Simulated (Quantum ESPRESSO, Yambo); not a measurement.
CsH (Fm-3m), treated twice.

The database entry behind the starting cell differs from later determinations by our own check (0.1 to 0.3 % short, probably kX units), so it need not match the best structure at ambient conditions.

```
Cs H
1.0
     0.00000    3.18800    3.18800
     3.18800    0.00000    3.18800
     3.18800    3.18800    0.00000
Cs H
1 1
Direct
  0.00000 0.00000 0.00000
  0.50000 0.50000 0.50000
```

The cell and positions come from the Crystallography Open Database and are kept as given unless a step says otherwise. Spin-orbit coupling is left out unless a run names it.

The first (Yambo, G0W0 on PBEsol, norm-conserving files, 4×4×4 mesh, 49 bands, screening to 81.6 eV, Godby-Needs plasmon pole) moved the gap on the mesh from 2.15 eV to 4.15 eV.

What gap does the second give (Yambo, evGW on PBEsol, norm-conserving files, 4×4×4 mesh, 49 bands, screening to 81.6 eV, Godby-Needs plasmon pole, carried to self-consistency)?

5.07 eV, that is +0.92 eV from the first. Updating W too weakens the screening and widens the gap further.

The many-body steps are scalar-relativistic: spin-orbit coupling is not in them.

Measured cost of this study's runs, whether or not they are used above (PBEsol, CsH, 2 atoms, cutoff 64 Ry), all on 4 MPI ranks of Arm Neoverse V1, shared host:

| program | run | k-mesh | bands | runs | wall time |
| --- | --- | --- | --- | --- | --- |
| Quantum ESPRESSO's pw.x | SCF | 6×6×6 | – | 1 | 4.7 s |
| Quantum ESPRESSO's pw.x | states at fixed density | 4×4×4 | 49 | 1 | 5.2 s |

Each time is that of one step. Some steps read the files of earlier runs, which need not all be listed here.

[Paths, hosts, dates, memory and timing lines, banners, echoed tables and standing remarks are left out of the program output.]

[Logs are printed without paths, hosts, clocks, repeated set-up lines and the standing remarks that a program may print on its own settings, such as how far it seeks lower states.]

[Runs of the session that timed out or met a known fault of the program may be left out.]

[Hosts, paths, dates, database ids (printed as entryN), source tags and the programs' standing remarks are cut or masked in the printed files.]

[This study's Quantum ESPRESSO runs used version 7.5.]
